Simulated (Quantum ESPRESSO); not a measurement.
# Collinear magnetic orders of LiVS2 with Quantum ESPRESSO

A self-consistent run ends on one state, which hangs on the start. Several orders of LiVS2 are started in Quantum ESPRESSO and their energies compared.

Program: Quantum ESPRESSO 7.5. Level of theory: LDA; plane waves with GBRV 1.5 LDA potentials, no spin-orbit coupling. Results are calculated unless marked as measured.

## Step 1: Set-up

The structure is trigonal, space group P-3m1 (No. 164). Conventional cell: a = 3.380 Å, b = 3.380 Å, c = 6.138 Å, α = 90.00°, β = 90.00°, γ = 120.00°. Li has 6 S at 2.54 Å nearest. V has 6 S at 2.43 Å nearest. S has 3 V at 2.43 Å and 3 Li at 2.54 Å nearest. Farther neighbours and most contacts between anions are not listed.

The cell comes from the Crystallography Open Database.

## Step 2: Start 1: ferro +

The signs are those of the starting moments on the seeded atoms, the atoms that are given a moment.

pw.in

```
&CONTROL
  calculation = 'scf'
  prefix = 'pwscf'
  outdir = './tmp'
  pseudo_dir = './pseudo'
  disk_io = 'nowf'
/
&SYSTEM
  ibrav = 0
  celldm(1) = 8
  nat = 4
  ntyp = 3
  ecutwfc = 40
  ecutrho = 280
  nbnd = 23
  occupations = 'smearing'
  smearing = 'fd'
  degauss = 0.00367493
  nspin = 2
  starting_magnetization(1) = 0
  starting_magnetization(2) = 0.1538
  starting_magnetization(3) = 0
/
&ELECTRONS
  conv_thr = 8d-09
  electron_maxstep = 150
  mixing_beta = 0.3
/
ATOMIC_SPECIES
Li      6.9400 li_lda_v1.4.uspp.F.UPF
V      50.9415 v_lda_v1.4.uspp.F.UPF
S      32.0600 s_lda_v1.4.uspp.F.UPF
CELL_PARAMETERS alat
   0.7984801523841    0.0000000000000    0.0000000000000
  -0.3992400761920    0.6915040963793    0.0000000000000
   0.0000000000000    0.0000000000000    1.4499159906957
ATOMIC_POSITIONS crystal
Li      0.0000000000    0.0000000000    0.5000000000
V       0.0000000000    0.0000000000    0.0000000000
S       0.3333333333    0.6666666667    0.2350000000
S       0.6666666667    0.3333333333    0.7650000000
K_POINTS automatic
6 6 6 0 0 0
```

On the command line:

```
> OMP_NUM_THREADS=1 mpirun -n 4 pw.x -nk 4 -in pw.in > pw.out
```

The log of the run:

```text
Program PWSCF v.7.5 starts
     [... lines left out ...]
     number of atoms/cell      =            4
     [... lines left out ...]
     number of electrons       =        28.00
     number of Kohn-Sham states=           23
     kinetic-energy cutoff     =      40.0000  Ry
     charge density cutoff     =     280.0000  Ry
     scf convergence threshold =      8.0E-09
     [... lines left out ...]
     12 Sym. Ops., with inversion, found
     [... lines left out ...]
     number of k points=    34  Fermi-Dirac smearing, width (Ry)=  0.0037
     [... lines left out ...]
     iteration #150     ecut=    40.00 Ry     beta= 0.30
     [... lines left out ...]
     estimated scf accuracy    <       0.00108456 Ry
     total magnetization       =     0.34 Bohr mag/cell
     absolute magnetization    =     0.41 Bohr mag/cell
     [... lines left out ...]
     convergence NOT achieved after 150 iterations: stopping
   JOB DONE.
[key lines of the parts left out:]
total energy              =    -207.89296679 Ry
```

Run time: 2.2 min. Hardware: 4 MPI ranks of Arm Neoverse V2, shared host; peak memory 0.4 GiB.

Residual by cycle:

cycle, log10 residual and a bar from the least value:
```
        1        1.4 ##############################
       15       -2.3 ###
       28       -0.5 ################
       42       -1.9 ######
       55       -2.1 #####
       69       -2.4 ###
       82       -2.7 
       96       -2.2 ####
      109       -2.8 
      123       -0.9 #############
      136       -1.8 #######
      150       -1.8 #######
```

The run stopped without converging, so none of its numbers is a property of the system.

After 150 cycles the residual stands at 0.015, against 0.0055 at cycle 76 and a least value of 0.0016. The cap of 150 cycles in the input ended the loop.

## Step 3: Start 2: antiferro q=(0,1/2,0) +−

The cell is doubled to 8 atoms to hold this order. The wavevector q is in fractions of the reciprocal vectors of the crystal's primitive cell, as the cells of these inputs are built from it; moments change sign between cells as cos(2π q·R).

pw.in

```
&CONTROL
  calculation = 'scf'
  prefix = 'pwscf'
  outdir = './tmp'
  pseudo_dir = './pseudo'
  disk_io = 'nowf'
/
&SYSTEM
  ibrav = 0
  celldm(1) = 8
  nat = 8
  ntyp = 4
  ecutwfc = 40
  ecutrho = 280
  nbnd = 39
  occupations = 'smearing'
  smearing = 'fd'
  degauss = 0.00367493
  nspin = 2
  starting_magnetization(1) = 0
  starting_magnetization(2) = 0.1538
  starting_magnetization(3) = -0.1538
  starting_magnetization(4) = 0
/
&ELECTRONS
  conv_thr = 1.6d-08
  electron_maxstep = 150
  mixing_beta = 0.3
/
ATOMIC_SPECIES
Li      6.9400 li_lda_v1.4.uspp.F.UPF
V1     50.9415 v_lda_v1.4.uspp.F.UPF
V2     50.9415 v_lda_v1.4.uspp.F.UPF
S      32.0600 s_lda_v1.4.uspp.F.UPF
CELL_PARAMETERS alat
   0.7984801523841    0.0000000000000    0.0000000000000
  -0.7984801523841    1.3830081927586    0.0000000000000
   0.0000000000000    0.0000000000000    1.4499159906957
ATOMIC_POSITIONS crystal
Li      0.0000000000    0.0000000000    0.5000000000
Li      0.0000000000    0.5000000000    0.5000000000
V1      0.0000000000    0.0000000000    0.0000000000
V2      0.0000000000    0.5000000000    0.0000000000
S       0.3333333333    0.3333333334    0.2350000000
S       0.3333333333    0.8333333333    0.2350000000
S       0.6666666667    0.1666666666    0.7650000000
S       0.6666666667    0.6666666666    0.7650000000
K_POINTS automatic
6 3 6 0 0 0
```

The log of the run:

```text
[banner, memory and clock lines left out]
Program PWSCF v.7.5 starts

     Message from routine setup:
     using ibrav=0 with symmetry is DISCOURAGED, use correct ibrav instead

     bravais-lattice index     =            0
     lattice parameter (alat)  =       8.0000  a.u.
     unit-cell volume          =     819.7882 (a.u.)^3
     number of atoms/cell      =            8
     number of atomic types    =            4
     number of electrons       =        56.00
     number of Kohn-Sham states=           39
     kinetic-energy cutoff     =      40.0000  Ry
     charge density cutoff     =     280.0000  Ry
     scf convergence threshold =      1.6E-08
     mixing beta               =       0.3000
     number of iterations used =            8  plain     mixing
     Exchange-correlation=  SLA  PZ   NOGX NOGC
                           (   1   1   0   0   0   0   0)

     celldm(1)=   8.000000  celldm(2)=   0.000000  celldm(3)=   0.000000
     celldm(4)=   0.000000  celldm(5)=   0.000000  celldm(6)=   0.000000

     crystal axes: (cart. coord. in units of alat)
               a(1) = (   0.798480   0.000000   0.000000 )
               a(2) = (  -0.798480   1.383008   0.000000 )
               a(3) = (   0.000000   0.000000   1.449916 )

     reciprocal axes: (cart. coord. in units 2 pi/alat)
               b(1) = (  1.252379  0.723062 -0.000000 )
               b(2) = (  0.000000  0.723062  0.000000 )
               b(3) = (  0.000000 -0.000000  0.689695 )

     PseudoPot. # 1 for Li read from file:
     li_lda_v1.4.uspp.F.UPF
     Pseudo is Ultrasoft, Zval =  3.0

     PseudoPot. # 2 for V  read from file:
     v_lda_v1.4.uspp.F.UPF
     Pseudo is Ultrasoft + core correction, Zval = 13.0

     PseudoPot. # 3 for V  read from file:
     v_lda_v1.4.uspp.F.UPF
     Pseudo is Ultrasoft + core correction, Zval = 13.0

     PseudoPot. # 4 for S  read from file:
     s_lda_v1.4.uspp.F.UPF
     Pseudo is Ultrasoft + core correction, Zval =  6.0

     atomic species   valence    mass     pseudopotential
     Li                3.00     6.94000     Li( 1.00)
     V1               13.00    50.94150     V ( 1.00)
     V2               13.00    50.94150     V ( 1.00)
     S                 6.00    32.06000     S ( 1.00)

     Starting magnetic structure
     atomic species   magnetization
     Li              0.000
     V1              0.154
     V2             -0.154
     S               0.000

      4 Sym. Ops., with inversion, found

   Cartesian axes

     site n.     atom                  positions (alat units)
         1        Li     tau(   1) = (   0.0000000   0.0000000   0.7249580  )
         2        Li     tau(   2) = (  -0.3992401   0.6915041   0.7249580  )
         3        V1     tau(   3) = (   0.0000000   0.0000000   0.0000000  )
         4        V2     tau(   4) = (  -0.3992401   0.6915041   0.0000000  )
         5        S      tau(   5) = (  -0.0000000   0.4610027   0.3407303  )
         6        S      tau(   6) = (  -0.3992401   1.1525068   0.3407303  )
         7        S      tau(   7) = (   0.3992401   0.2305014   1.1091857  )
         8        S      tau(   8) = (   0.0000000   0.9220055   1.1091857  )

     number of k points=    40  Fermi-Dirac smearing, width (Ry)=  0.0037
                       cart. coord. in units 2pi/alat
        k(    1) = (   0.0000000   0.0000000   0.0000000), wk =   0.0092593
        k(    2) = (   0.0000000   0.0000000   0.1149492), wk =   0.0185185
        k(    3) = (   0.0000000   0.0000000   0.2298984), wk =   0.0185185
        k(    4) = (   0.0000000   0.0000000  -0.3448476), wk =   0.0092593
        k(    5) = (   0.0000000   0.2410205   0.0000000), wk =   0.0185185
        [... 35 further k-points ...]

     Dense  grid:    64773 G-vectors     FFT dimensions: (  36,  72,  64)

     Smooth grid:    28039 G-vectors     FFT dimensions: (  25,  54,  48)

     Check: negative core charge=   -0.000001
     Generating pointlists ...
     new r_m :   0.2476 (alat units)  1.9804 (a.u.) for type    1
     new r_m :   0.2365 (alat units)  1.8917 (a.u.) for type    2
     new r_m :   0.2365 (alat units)  1.8917 (a.u.) for type    3
     new r_m :   0.2365 (alat units)  1.8917 (a.u.) for type    4

     Initial potential from superposition of free atoms

     starting charge      55.0963, renormalised to      56.0000

     negative rho (up, down):  7.719E-04 7.719E-04
     Starting wfcs are   46 randomized atomic wfcs

     Self-consistent Calculation

     iteration #  1     ecut=    40.00 Ry     beta= 0.30
     Davidson diagonalization with overlap
     ethr =  1.00E-02,  avg # of iterations =  4.6

     negative rho (up, down):  1.004E-03 1.004E-03

     total energy              =    -414.85313387 Ry
     estimated scf accuracy    <       3.03861166 Ry

     total magnetization       =     0.00 Bohr mag/cell
     absolute magnetization    =     1.99 Bohr mag/cell

     iteration #  2     ecut=    40.00 Ry     beta= 0.30
     Davidson diagonalization with overlap
     ethr =  5.43E-03,  avg # of iterations =  2.3

     negative rho (up, down):  8.324E-04 8.321E-04

     total energy              =    -414.93641151 Ry
     estimated scf accuracy    <       6.24837729 Ry

     total magnetization       =    -0.00 Bohr mag/cell
     absolute magnetization    =     3.71 Bohr mag/cell

     [... further iterations left out ...]

     iteration # 19     ecut=    40.00 Ry     beta= 0.30
     Davidson diagonalization with overlap
     ethr =  7.92E-11,  avg # of iterations =  4.7

     negative rho (up, down):  9.161E-04 9.161E-04

     total energy              =    -415.79515369 Ry
     estimated scf accuracy    <       0.00000003 Ry

     total magnetization       =     0.00 Bohr mag/cell
     absolute magnetization    =     2.14 Bohr mag/cell

     iteration # 20     ecut=    40.00 Ry     beta= 0.30
     Davidson diagonalization with overlap
     ethr =  6.02E-11,  avg # of iterations =  1.6

     negative rho (up, down):  9.161E-04 9.161E-04

     Magnetic moment per site  (integrated on atomic sphere of radius R)
     atom   1 (R=0.248)  charge=  2.3849  magn= -0.0001
     atom   2 (R=0.248)  charge=  2.3849  magn=  0.0001
     atom   3 (R=0.236)  charge= 10.8085  magn=  0.8554
     atom   4 (R=0.236)  charge= 10.8085  magn= -0.8554
     atom   5 (R=0.236)  charge=  4.1980  magn= -0.0009
     atom   6 (R=0.236)  charge=  4.1980  magn=  0.0009
     atom   7 (R=0.236)  charge=  4.1980  magn=  0.0009
     atom   8 (R=0.236)  charge=  4.1980  magn= -0.0009

     End of self-consistent calculation

     [... lines left out ...]
     the Fermi energy is     8.8036 ev

!    total energy              =    -415.79515370 Ry
     estimated scf accuracy    <          1.3E-09 Ry
     smearing contrib. (-TS)   =      -0.00189840 Ry
     internal energy E=F+TS    =    -415.79325530 Ry

     The total energy is F=E-TS. E is the sum of the following terms:
     one-electron contribution =    -211.74478005 Ry
     hartree contribution      =     123.21139519 Ry
     xc contribution           =     -79.08757404 Ry
     ewald contribution        =    -248.17229639 Ry

     total magnetization       =    -0.00 Bohr mag/cell
     absolute magnetization    =     2.14 Bohr mag/cell

     convergence has been achieved in  20 iterations
```

Elapsed: 89 s, on 4 MPI ranks; peak memory 0.78 GiB.

Spin moment in the atom's sphere by atom:

| atom | spin moment in the atom's sphere (μB) |
| --- | --- |
| Li1 | 0.000 |
| Li2 | 0.000 |
| V3 | 0.855 |
| V4 | -0.855 |
| S5 | -0.001 |
| S6 | 0.001 |
| S7 | 0.001 |
| S8 | -0.001 |

Numbers from this step:

- smearing term TS: 0.02583 eV
- magnetization: 0 μB
- absolute magnetization: 2.139 μB
- final state: antiferromagnetic

Spin density in the bc plane at fractional x = 0.000, with atoms of Li and V within 0.2 Å of it.

Ten even steps from '0' (-8.96 × 1e-1 e/Å³) to '9' (9.04 × 1e-1 e/Å³), each cell a mean:
```
9655544420234445568
6555544443444445556
5555444444444444555
5544444444444444455
4444444444444444444
4444444444444444444
4444444444444444444
4444444444444444444
4444444444444444444
4444444444444444444
4444444444444444444
4444444444444444444
5544444444444444445
5554444444444444455
5555444444444445555
8655544441244445556
9855544410034445569
```
Columns run along b (6.8 Å), rows up along c (6.1 Å). Atoms in or near the plane, at fractional coordinates: Li at (0.00, 0.50), Li at (0.50, 0.50), V at (0.00, 0.00), V at (0.50, 0.00).

Valence density in the bc plane at fractional x = 0.000, with atoms of Li and V within 0.2 Å of it. It is the smooth field of the valence electrons, not physical close to the nuclei.

Ten steps, logarithmic in the rise over the least value, from '_' (0 e/Å³) to '@' (12 e/Å³), each cell a mean:
```
@@%%==::....::==%%@@@@**--......::**@@
##++--::::::::--++##**==::::::::::==**
--::::::::::::::::--::::::::--::::::::
....::::----::::........::------::....
__....::::::::....____..::::--::::..__
____....::::....________..::::::..____
::..____....____..::..____......____..
%%==____________==%%**..__________..**
@@++____________++@@%%::__________::%%
++::____________::++==______________--
______........__________..........____
____..::::::::..______....::::::....__
......::----::..........::------::....
::..::::----::::..::..::::------::::..
++--::::::::::::--++==--::::::::::--==
@@##--::....::--##@@%%++::......::++%%
%%@@++::....::++@@%%@@##--......--##@@
```
Columns run along b (6.8 Å), rows up along c (6.1 Å). Atoms in or near the plane, at fractional coordinates: Li at (0.00, 0.50), Li at (0.50, 0.50), V at (0.00, 0.00), V at (0.50, 0.00).

## Step 4: Start 3: antiferro q=(0,0,1/2) +−

This order needs a doubled cell of 8 atoms.

pw.in

```
&CONTROL
  calculation = 'scf'
  prefix = 'pwscf'
  outdir = './tmp'
  pseudo_dir = './pseudo'
  disk_io = 'nowf'
/
&SYSTEM
  ibrav = 0
  celldm(1) = 8
  nat = 8
  ntyp = 4
  ecutwfc = 40
  ecutrho = 280
  nbnd = 39
  occupations = 'smearing'
  smearing = 'fd'
  degauss = 0.00367493
  nspin = 2
  starting_magnetization(1) = 0
  starting_magnetization(2) = 0.1538
  starting_magnetization(3) = -0.1538
  starting_magnetization(4) = 0
/
&ELECTRONS
  conv_thr = 1.6d-08
  electron_maxstep = 150
  mixing_beta = 0.3
/
ATOMIC_SPECIES
Li      6.9400 li_lda_v1.4.uspp.F.UPF
V1     50.9415 v_lda_v1.4.uspp.F.UPF
V2     50.9415 v_lda_v1.4.uspp.F.UPF
S      32.0600 s_lda_v1.4.uspp.F.UPF
CELL_PARAMETERS alat
   0.7984801523841    0.0000000000000    0.0000000000000
  -0.3992400761920    0.6915040963793    0.0000000000000
   0.0000000000000    0.0000000000000    2.8998319813914
ATOMIC_POSITIONS crystal
Li      0.0000000000    0.0000000000    0.2500000000
Li      0.0000000000    0.0000000000    0.7500000000
V1      0.0000000000    0.0000000000    0.0000000000
V2      0.0000000000    0.0000000000    0.5000000000
S       0.3333333333    0.6666666667    0.1175000000
S       0.3333333333    0.6666666667    0.6175000000
S       0.6666666667    0.3333333333    0.3825000000
S       0.6666666667    0.3333333333    0.8825000000
K_POINTS automatic
6 6 3 0 0 0
```

The log of the run:

```text
     [... lines left out ...]
Program PWSCF v.7.5 starts
     [... lines left out ...]
     number of atoms/cell      =            8
     [... lines left out ...]
     number of electrons       =        56.00
     number of Kohn-Sham states=           39
     kinetic-energy cutoff     =      40.0000  Ry
     charge density cutoff     =     280.0000  Ry
     scf convergence threshold =      1.6E-08
     [... lines left out ...]
     12 Sym. Ops., with inversion, found
     [... lines left out ...]
     number of k points=    17  Fermi-Dirac smearing, width (Ry)=  0.0037
     [... lines left out ...]
     iteration # 53     ecut=    40.00 Ry     beta= 0.30
     [... lines left out ...]
     Magnetic moment per site  (integrated on atomic sphere of radius R)
     atom   1 (R=0.248)  charge=  2.3848  magn= -0.0000
     atom   2 (R=0.248)  charge=  2.3848  magn= -0.0000
     atom   3 (R=0.236)  charge= 10.8027  magn= -0.0000
     atom   4 (R=0.236)  charge= 10.8033  magn=  0.0000
     atom   5 (R=0.236)  charge=  4.1944  magn=  0.0000
     atom   6 (R=0.236)  charge=  4.1941  magn= -0.0000
     atom   7 (R=0.236)  charge=  4.1941  magn= -0.0000
     atom   8 (R=0.236)  charge=  4.1944  magn=  0.0000
     [... lines left out ...]
     the Fermi energy is     8.9055 ev
!    total energy              =    -415.79152677 Ry
     estimated scf accuracy    <       0.00000001 Ry
     smearing contrib. (-TS)   =      -0.00140956 Ry
     [... lines left out ...]
     total magnetization       =    -0.00 Bohr mag/cell
     absolute magnetization    =     0.00 Bohr mag/cell
     convergence has been achieved in  53 iterations
```

Wall time 1.9 min (4 MPI ranks); peak memory 0.68 GiB.

The spin moment in the atom's sphere vanishes on all atoms.

Read from the output:

```
smearing term TS       : 0.01918 eV
magnetization          : 0 μB
absolute magnetization : 0 μB
final state            : non-magnetic
```

## Step 5: Run 4, typed as no spin polarisation

pw.in

```
&CONTROL
  calculation = 'scf'
  prefix = 'pwscf'
  outdir = './tmp'
  pseudo_dir = './pseudo'
  disk_io = 'nowf'
/
&SYSTEM
  ibrav = 0
  celldm(1) = 8
  nat = 4
  ntyp = 3
  ecutwfc = 40
  ecutrho = 280
  nbnd = 22
  occupations = 'smearing'
  smearing = 'fd'
  degauss = 0.00367493
/
&ELECTRONS
  conv_thr = 8d-09
  electron_maxstep = 150
  mixing_beta = 0.3
/
ATOMIC_SPECIES
Li      6.9400 li_lda_v1.4.uspp.F.UPF
V      50.9415 v_lda_v1.4.uspp.F.UPF
S      32.0600 s_lda_v1.4.uspp.F.UPF
CELL_PARAMETERS alat
   0.7984801523841    0.0000000000000    0.0000000000000
  -0.3992400761920    0.6915040963793    0.0000000000000
   0.0000000000000    0.0000000000000    1.4499159906957
ATOMIC_POSITIONS crystal
Li      0.0000000000    0.0000000000    0.5000000000
V       0.0000000000    0.0000000000    0.0000000000
S       0.3333333333    0.6666666667    0.2350000000
S       0.6666666667    0.3333333333    0.7650000000
K_POINTS automatic
6 6 6 0 0 0
```

The log of the run:

```text
     [... lines left out ...]
Program PWSCF v.7.5 starts
     [... lines left out ...]
     number of atoms/cell      =            4
     [... lines left out ...]
     number of electrons       =        28.00
     number of Kohn-Sham states=           22
     kinetic-energy cutoff     =      40.0000  Ry
     charge density cutoff     =     280.0000  Ry
     scf convergence threshold =      8.0E-09
     [... lines left out ...]
     12 Sym. Ops., with inversion, found
     [... lines left out ...]
     number of k points=    34  Fermi-Dirac smearing, width (Ry)=  0.0037
     [... lines left out ...]
     iteration # 14     ecut=    40.00 Ry     beta= 0.30
     [... lines left out ...]
     the Fermi energy is     8.9055 ev
!    total energy              =    -207.89576044 Ry
     estimated scf accuracy    <          4.1E-10 Ry
     smearing contrib. (-TS)   =      -0.00070466 Ry
     [... lines left out ...]
     convergence has been achieved in  14 iterations
```

Run time: 7.5 s. Hardware: 4 MPI ranks; peak memory 0.36 GiB.

Read from the output:

| Property | Result |
| --- | --- |
| smearing term TS | 0.009587 eV |
| final state | non-magnetic (no spin polarisation) |

## Step 6: Energies of the orders

An order is kept where moments of 0.15 μB or more survive with the typed signs; meshes match where a doubled cell samples the same k points as the first cell.

Orders:

| start | final state | typed order kept | energy over the lowest (meV a seeded atom) | largest site moment (μB) | net moment (μB a cell of the first run) | mesh matched | CPU time (s) |
| --- | --- | --- | --- | --- | --- | --- | --- |
| antiferro q=(0,1/2,0) +- | antiferromagnetic | yes | 0 | 0.8554 | 0 | yes | 354.9 |
| antiferro q=(0,0,1/2) +- | non-magnetic | no | 24.67 | 0 | 0 | yes | 445.4 |
| no spin polarisation | non-magnetic | - | 24.71 | 0 | 0 | yes | 29.73 |

(Continued in part 2 of 2.)

[Logs and program files are shortened in this print: banners, set-up blocks, solver, clock and traceback lines can be left out without a mark of their own.]

[Logs are printed without paths, hosts, clocks, repeated set-up lines and the standing remarks that a program may print on its own settings, such as how far it seeks lower states.]

[Hosts, paths, dates, database ids (printed as entryN), source tags and the programs' standing remarks are cut or masked in the printed files.]

[Where a cell is said to come from a database of computed structures, the database is the Materials Project.]
